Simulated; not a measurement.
# H_i (bond centre, by P) (−1) in a 54-atom cell of BP (F-43m), part 2 of 2

Wanted: the geometry of H_i (bond centre, by P) at charge −1 in BP (F-43m), and the states that it brings. We take a cell of 54 host atoms with 1 H put in.

Plane-wave PAW DFT, r2SCAN; relaxation and single points of a defect supercell at fixed charge in a uniform background.

So far. Step 2 (Relaxing the atoms, r2SCAN): Among the bonds that opened: P10–B35 1.96 to 2.89 Å.

## 3. Levels and charges at this geometry

Level of this step: plane-wave PAW DFT, r2SCAN; single point of a charged defect supercell on the structure relaxed with r2SCAN; PAW set soft_1.

This run also reports how far each state near the gap is spread.

File qm1.point/input.yaml:

```yaml
crystal:
  checkpoint: "../qm1.relax.run"
  host: checkpoint
total_charge: -1
basis:
  ecutwfc: 500
  xc_grid: 2
hamiltonian:
  xc: r2scan
  pseudopotentials: { kind: paw, paw: { folder: soft_1 } }
kpoints:
  mp_grid: { grid: [2, 2, 2], shift: [0.5, 0.5, 0.5] }
scf:
  occupations: { method: fixed }
  max_iter: 100
output:
  forces: true
  eigenvalues: true
  charged_corrections:
    epsilon: 9.31
    static_epsilon: 9.42
    defect_position: [0.291667, 0.625, 0.625]
  eigenstates: { localisation: true }
  populations: true
  band_densities: [{ bands: [v1, v1] }, { bands: [c1, c1] }]
  write_density: true
  write_potential: true
  volumetric_format: npy
  elf: true
checkpoint:
  read: "../qm1.relax.run"
  write: "../qm1.point.run"
  compress: false
  write_wavefunctions: false
  write_every: 100000
```

The run is started by

```console
$ dft run input.yaml --threads 4 --pin off --max-ram 7536MiB --backend cpu --events-out ev --progress --plain --runs-dir out
```

Numbers of over 12 decimals in the logs are rounded to 6 here.

The program printed:

```text
[...]
Warning: the atoms were moved onto the symmetric positions of the space group found under crystal.symmetry.tolerance 1.0e-5 (fractional; [...]
Warning: checkpoint.read: the run can stay near the saved state's solution: 14 site(s) moved relative to the saved geometry (max |Δs| = 6.792e-6 fractional); [...]
crystal.checkpoint: the structure is that of <dir>, a `relax` run, at its step 9: its result, under r2scan at a charge of -1 e; 55 atoms read, 0 with a starting moment; crystal.structure_sha256 for this input is
[...]
Crystal: 55 atoms, lattice volume = 630.129 Å³
Basis set: ecut = 500 eV, 16049 PW (Γ), exchange–correlation on 144×144×144 points (8 copies of the dense FFT grid, shifted against one another)
Bands: 164, of which v1, the nominal top of the filled ones, is band 109 counted from 1 (108 counted from 0)
Symmetry: 2 space group operations
[...]
k-points: 3 of 8 (time reversal used)
[...]
SCF iter   1: F=—  HF=-24753.218159 eV  |F-HF|=—  |Δ(HF+E_count)|=         —  Δρ=1.20e-6  dr2=9.13e-9  dr2_τ=5.35e-9  ethr=1.28e-7  ⟨swp⟩=4.7  Hψ=3385  notcnv=0  defer=159
eigensolver tolerance schedule: the retry pair's looser diagonalisation over-reported the residual by 30614.90 of it (diagonalisation noise at an unbounded share of the residual, at the tolerance the schedule requests for it); [...]
[...]
SCF iter   2: F=—  HF=-24753.217948 eV  |F-HF|=—  |Δ(HF+E_count)|=   2.11e-4  Δρ=6.97e-7  dr2=4.01e-9  dr2_τ=3.00e-10  ethr=4.19e-12  ⟨swp⟩=27.7  Hψ=5913  notcnv=0
SCF iter   3: F=-24753.217948 eV  HF=-24753.217948 eV  |F-HF|=4.66e-10  |Δ(HF+E_count)|=  2.26e-10  Δρ=4.51e-7  dr2=1.25e-9  dr2_τ=2.39e-11  ethr=1.84e-12  ⟨swp⟩=7.0  Hψ=2288  notcnv=0
SCF 1 converged in 3 iterations: F = -24753.217948 eV  dr2 = 1.25e-9
[...]
SCF converged after 3 iterations
Free energy (F): -24753.217948 eV
[...]
Internal energy: -24753.217948 eV  (E = F + TS)
E sigma→0 (E₀):  -24753.217948 eV
Fermi energy:    10.316910 eV
[...]
--- Forces (eV/Å), atoms counted from 1 ---
  atom   1  B      0.00086799    -0.00039944    -0.00027409
  atom   2  P     -0.00061306    -0.00093710    -0.00078817
  [... 7 atoms left out ...]
  atom  10  P      0.00293200     0.00293200     0.00141841
  [... 1 atom left out ...]
  atom  12  P     -0.00111047    -0.00111047     0.00066509
  [... 3 atoms left out ...]
  atom  16  P     -0.00055258     0.00214366    -0.00018390
  atom  17  B     -0.00390701    -0.00174206    -0.00156565
  [... 8 atoms left out ...]
  atom  26  P     -0.00000767     0.00155669     0.00082540
  [... 1 atom left out ...]
  atom  28  P      0.00214366    -0.00055258    -0.00018390
  atom  29  B     -0.00174206    -0.00390701    -0.00156565
  [... 3 atoms left out ...]
  atom  33  B     -0.00173955    -0.00173955    -0.00400800
  [... 1 atom left out ...]
  atom  35  B     -0.00001591    -0.00001591     0.00063589
  [... 19 atoms left out ...]
  atom  55  H      0.00061361     0.00061361    -0.00001720
  max |Σ_I F_I| component: 5.42e-3 eV/Å
--- Charged-cell corrections in eV (Makov–Payne, q = -1.000 e, ε = 9.310 of the electrons, 9.420 with the ions) ---
[...]
E_corr1          = +0.260537  (monopole, q²α_M/2εL)
  F Makov-Payne    = n/a  (the rows are of the electrons' constant alone; dft place-levels tells what screens the charge)
[...]
--- Band table (eV) ---
[...]
[... further k-points left out ...]
--- Löwdin populations: 55 sites ---
  site symbol       q [e]
     0      B      3.6485
     1      P      4.3136
  [... 7 atoms left out ...]
     9      P      4.5059
  [... 1 atom left out ...]
    11      P      4.2832
  [... 3 atoms left out ...]
    15      P      4.2832
    16      B      3.6771
  [... 8 atoms left out ...]
    25      P      4.3052
  [... 1 atom left out ...]
    27      P      4.2832
    28      B      3.6771
  [... 3 atoms left out ...]
    32      B      3.6771
  [... 1 atom left out ...]
    34      B      3.6685
  [... 19 atoms left out ...]
    54      H      0.9569
  spilling = 0.008947 (of n_electrons = 218.000000)
--- Band densities, each state counted as filled ---
  window                                       electrons  max residual (eV)  cut levels
  bands: [v1, v1]                               2.000000             1.8e-9           0
  bands: [c1, c1]                               2.000000             2.0e-4           1
```

The job ended after 26 s (4 threads of Intel Xeon Platinum 8259CL at 2.50GHz (Skylake/Cascade Lake), shared host; peak memory 2.2 GiB; 1.7 min of CPU time).

In the SCF lines HF is the Harris–Foulkes energy and dr2 the Hartree energy of the density residual, in eV; the loop may stop once dr2 is under the threshold and the program's other checks hold. Hψ counts applications of the Hamiltonian.

States next to the filling edge at the first k-point, on the run's own zero (eigenstates.tsv). The participation number counts the atoms that a state is spread over, of 55; bands count from 0.

| spin | band | energy (eV) | occupation | participation | largest share on | share |
| --- | --- | --- | --- | --- | --- | --- |
| both | 103 | 8.009 | 2.00 | 50.0 | B31 | 0.03 |
| both | 104 | 8.009 | 2.00 | 50.0 | B23 | 0.03 |
| both | 105 | 8.159 | 2.00 | 54.6 | H55 | 0.02 |
| both | 106 | 8.952 | 2.00 | 53.0 | B31 | 0.03 |
| both | 107 | 8.952 | 2.00 | 53.0 | B23 | 0.03 |
| both | 108 | 10.056 | 2.00 | 11.7 | P10 | 0.26 |
| both | 109 | 11.026 | 0.00 | 53.8 | P38 | 0.02 |
| both | 110 | 11.026 | 0.00 | 53.8 | P38 | 0.02 |
| both | 111 | 11.113 | 0.00 | 50.5 | B35 | 0.04 |
| both | 112 | 11.373 | 0.00 | 51.0 | P2 | 0.03 |
| both | 113 | 11.373 | 0.00 | 51.0 | P34 | 0.03 |

Under r2SCAN at the first k-point of a 2×2×2 shifted mesh, the highest filled state is spread over 12 of 55 atoms, and the lowest empty one, 0.97 eV above it, is spread over 54 of 55 atoms.

Löwdin populations of the atoms near the centre, and their excess over far atoms of the same element, which can also hold differences between inequivalent host sites (the log counts sites from 0):

| atom | distance from the centre (Å) | electrons | excess |
| --- | --- | --- | --- |
| H55 | 0.06 | 0.957 | - |
| B35 | 1.24 | 3.668 | 0.015 |
| P10 | 1.65 | 4.506 | 0.202 |
| P28 | 2.50 | 4.283 | -0.020 |
| P16 | 2.51 | 4.283 | -0.020 |
| P12 | 2.51 | 4.283 | -0.020 |
| B33 | 2.53 | 3.677 | 0.024 |
| B29 | 2.54 | 3.677 | 0.024 |

Smooth density of the highest filled band in the ac plane at fractional y = 0.625, through the centre, with atoms of P and B and H within 0.45 Å of it.

Ten steps, logarithmic in the rise over the least value, from '0' (0.00 Å⁻³) to '9' (0.11 Å⁻³), each cell a mean:
```
332002333321111000122100012
122110123221010000011111210
001112123332222100001123432
100012323433233201111112443
100013443344332201221011123
222102565344432201442112211
344431588744443222565224554
556664489974343323577525666
545787679996333333467644776
323589876776432223456654565
246658986444432113334443343
257886888521222102322212342
146887577641001110121101343
224677546652000121111100234
432455425542100122211110123
343122245542121013221111112
234333466641233102221111112
123344567752134301221001111
101233356653124310111000111
100002444332112210111000011
110012566421011111111000001
111112567752111112222100011
111123457764211112332211122
221123444554321001233211122
```
Columns run along a (9.6 Å), rows up along c (9.6 Å). Atoms in or near the plane, at fractional coordinates: P at (0.25, 0.25), P at (0.25, 0.92), B at (0.00, 0.00), B at (0.00, 0.33), B at (0.99, 0.67), P at (0.58, 0.25), P at (0.59, 0.59), P at (0.58, 0.92), B at (0.33, 0.00), B at (0.33, 0.33), B at (0.34, 0.68), P at (0.92, 0.25), P at (0.91, 0.58), P at (0.92, 0.92) and more.

Smooth density of the lowest empty band in the ac plane at fractional y = 0.625, through the centre, with atoms of P and B and H within 0.45 Å of it.

Ten steps, logarithmic in the rise over the least value, from '_' (0.09 × 1e-2 Å⁻³) to '@' (3.42 × 1e-2 Å⁻³), each cell a mean:
```
======--::--==++++++++==::....::--====----::....::--==
--::::::--====++++++====----------------------::::--==
--..__::==**++==++++==::::--==--::::....::--====----==
--..__::==++++==++++==--::::--==::........::--========
==::....--====--==****++==::::::::....::::::----::--==
==--..__..--==++==**####++==::::----------------::::--
++==--::..__==**########**++==========------==========
========++==..++%%%%##******++++++++====--::==++**++++
------++##%%**==**%%##++--==++++++++==++==--::==****++
------==##@@@@##====**++==--====++++====++++++====++==
----++++**%%@@@@##::::====++++++====--::==++**++--::--
::--++******%%@@%%++__..--==++++--::::::--==++++--__::
----==**##**++****++::__..::----::::------------::__::
++==--==++++==--====--......____::==++++==----..__::==
****==----==------====--::::....::==****++==--::..--++
++**++--::::------==++======------==++++++====--::--==
==++==--::::==++++++==----========--======--------====
--::::____..--++**++++--::--==------::::::--==--------
--..__..--======++++++--::--==--..::::::--==++**==----
----::--==++++==--====------====::..::::--==++**++----
====----==++++++----==----::------..::----========----
++++==------==++==------::::::::------------------::==
****++==::::--==++==----::....::----======----::::--==
++**++==::::--========--::....::--==------::::::::--==
```
Columns run along a (9.6 Å), rows up along c (9.6 Å). Atoms in or near the plane, at fractional coordinates: P at (0.25, 0.25), P at (0.25, 0.92), B at (0.00, 0.00), B at (0.00, 0.33), B at (0.99, 0.67), P at (0.58, 0.25), P at (0.59, 0.59), P at (0.58, 0.92), B at (0.33, 0.00), B at (0.33, 0.33), B at (0.34, 0.68), P at (0.92, 0.25), P at (0.91, 0.58), P at (0.92, 0.92) and more.

ELF in the ac plane at fractional y = 0.625, through the centre, with atoms of P and B and H within 0.45 Å of it. It is the smooth field of the valence electrons, not physical close to the nuclei.

Ten even steps from '_' (0.04) to '@' (0.99), each cell a mean:
```
**==%%@@@@++**@@@@**==%%@@%%****@@@@**==%%@@%%****@@@@
%%**##%%@@==..++%%%%**##%%@@==..**@@%%**##@@@@==..**@@
##++==**##++..::++##++==**##++..::**##++==**##++....**
**==....==**####%%##==....==**######**==....==**######
%%==..____--##@@@@%%**..__..==%%@@@@%%==..__..==%%@@@@
%%**::____..==##%%##**==..__::++%%%%%%**::____--**%%%%
==++++::__..++**++----**++==--++**====++++==--++****==
..==##**==::##@@%%++::##%%##**##%%++..--##%%****%%%%==
==++%%@@##++**@@@@@@**##@@@@****@@@@**==%%@@%%++##@@%%
##**%%@@%%****##@@@@##**%%%%++..++%%%%**##@@%%==::**%%
**==++##**==++**++++==--++##++....**##**==**##==..::**
++::--++++==**##**::____..--**######**==....==**######
##--..::++**%%@@%%**::____..==%%@@@@%%++..__..==%%@@@@
%%++::..::==##%%@@##==::__..::++%%%%%%**::____::++%%%%
==++++--::--++****++++++==--==****====++++==--==++**++
..--##%%**++**##==..--##%%##**%%%%++..--##%%##**%%%%++
++==%%@@%%++**%%%%++--%%@@%%****@@@@++==%%@@%%****@@@@
%%**##@@@@==..**@@%%**##@@%%==..**@@%%**##@@@@==..**@@
##++==**##++__::**%%**==**##++..::**##++==**##++..::**
**==....==****####**==::::==**######**==....==**######
%%==..__..==%%@@@@##==..__..==##@@@@%%==..__..==%%@@@@
%%++::____::++%%@@%%**::____::++%%%%%%**::____::++%%%%
==++++==--==****====++++==--==++**====++++==--==++**==
..--##%%##**%%%%++..--##%%##**%%%%++..--##%%##**%%%%++
```
Columns run along a (9.6 Å), rows up along c (9.6 Å). Atoms in or near the plane, at fractional coordinates: P at (0.25, 0.25), P at (0.25, 0.92), B at (0.00, 0.00), B at (0.00, 0.33), B at (0.99, 0.67), P at (0.58, 0.25), P at (0.59, 0.59), P at (0.58, 0.92), B at (0.33, 0.00), B at (0.33, 0.33), B at (0.34, 0.68), P at (0.92, 0.25), P at (0.91, 0.58), P at (0.92, 0.92) and more.

## 4. Results

```yaml
charge: −1
total_moment: none, the run has no spin polarisation
energy_gained_in_the_first_finished_relaxation_of_this_state_as_set_up: 6.66 eV, from the start as set up
largest_displacement_from_the_places_given_at_the_start: 0.67 Å
neighbours_of_h55: B 1.19, P 1.71, P 2.47, P 2.47, P 2.47, B 2.58, B 2.58, B 2.58 Å
highest_filled_state_at_the_first_k_point: spread over 12 of 55 atoms
lowest_empty_state_at_the_first_k_point: 0.97 eV above it, spread over 54 of 55 atoms
```

At charge −1 the cell relaxes by 6.66 eV from its start (a figure that depends in part on that start) in its first finished relaxation; after the last one (r2SCAN) atoms stand up to 0.67 Å from the places given at the start; at the first k-point the highest filled state is spread over 12 of 55 atoms and the lowest empty one lies 0.97 eV above it. place-levels (r2SCAN) holds charge −1 at 0 μB (lowest) and 2 μB (0.39 eV over the lowest), and puts (0/−1) at 1.53 eV above the valence top, with a gap of 1.41 eV. The energy fell by 6.661 eV from the randomly displaced start; against the sites as typed, P10 ends farthest off, by 0.67 Å, once the mean shift is taken out. Against a neutral run at the same places, place-levels reads the difference in charge as narrow (1.36 Å where it is widest against the cell, wide from 1.36 Å); the carrier so read can be that of either run. What this leaves open: r2SCAN makes the gap too small and tends to spread out bound carriers.

[Logs are printed without paths, hosts, clocks, repeated set-up lines and the standing remarks that a program may print on its own settings, such as how far it seeks lower states.]

[Hosts, paths, dates, database ids (printed as entryN), source tags and the programs' standing remarks are cut or masked in the printed files.]

[A defect's name tells the site on which it was built; relaxed atoms can leave that site.]

[For some hosts the program warned that the k-mesh of the response run may be too coarse for force constants and the static dielectric constant; such warnings are not shown here.]
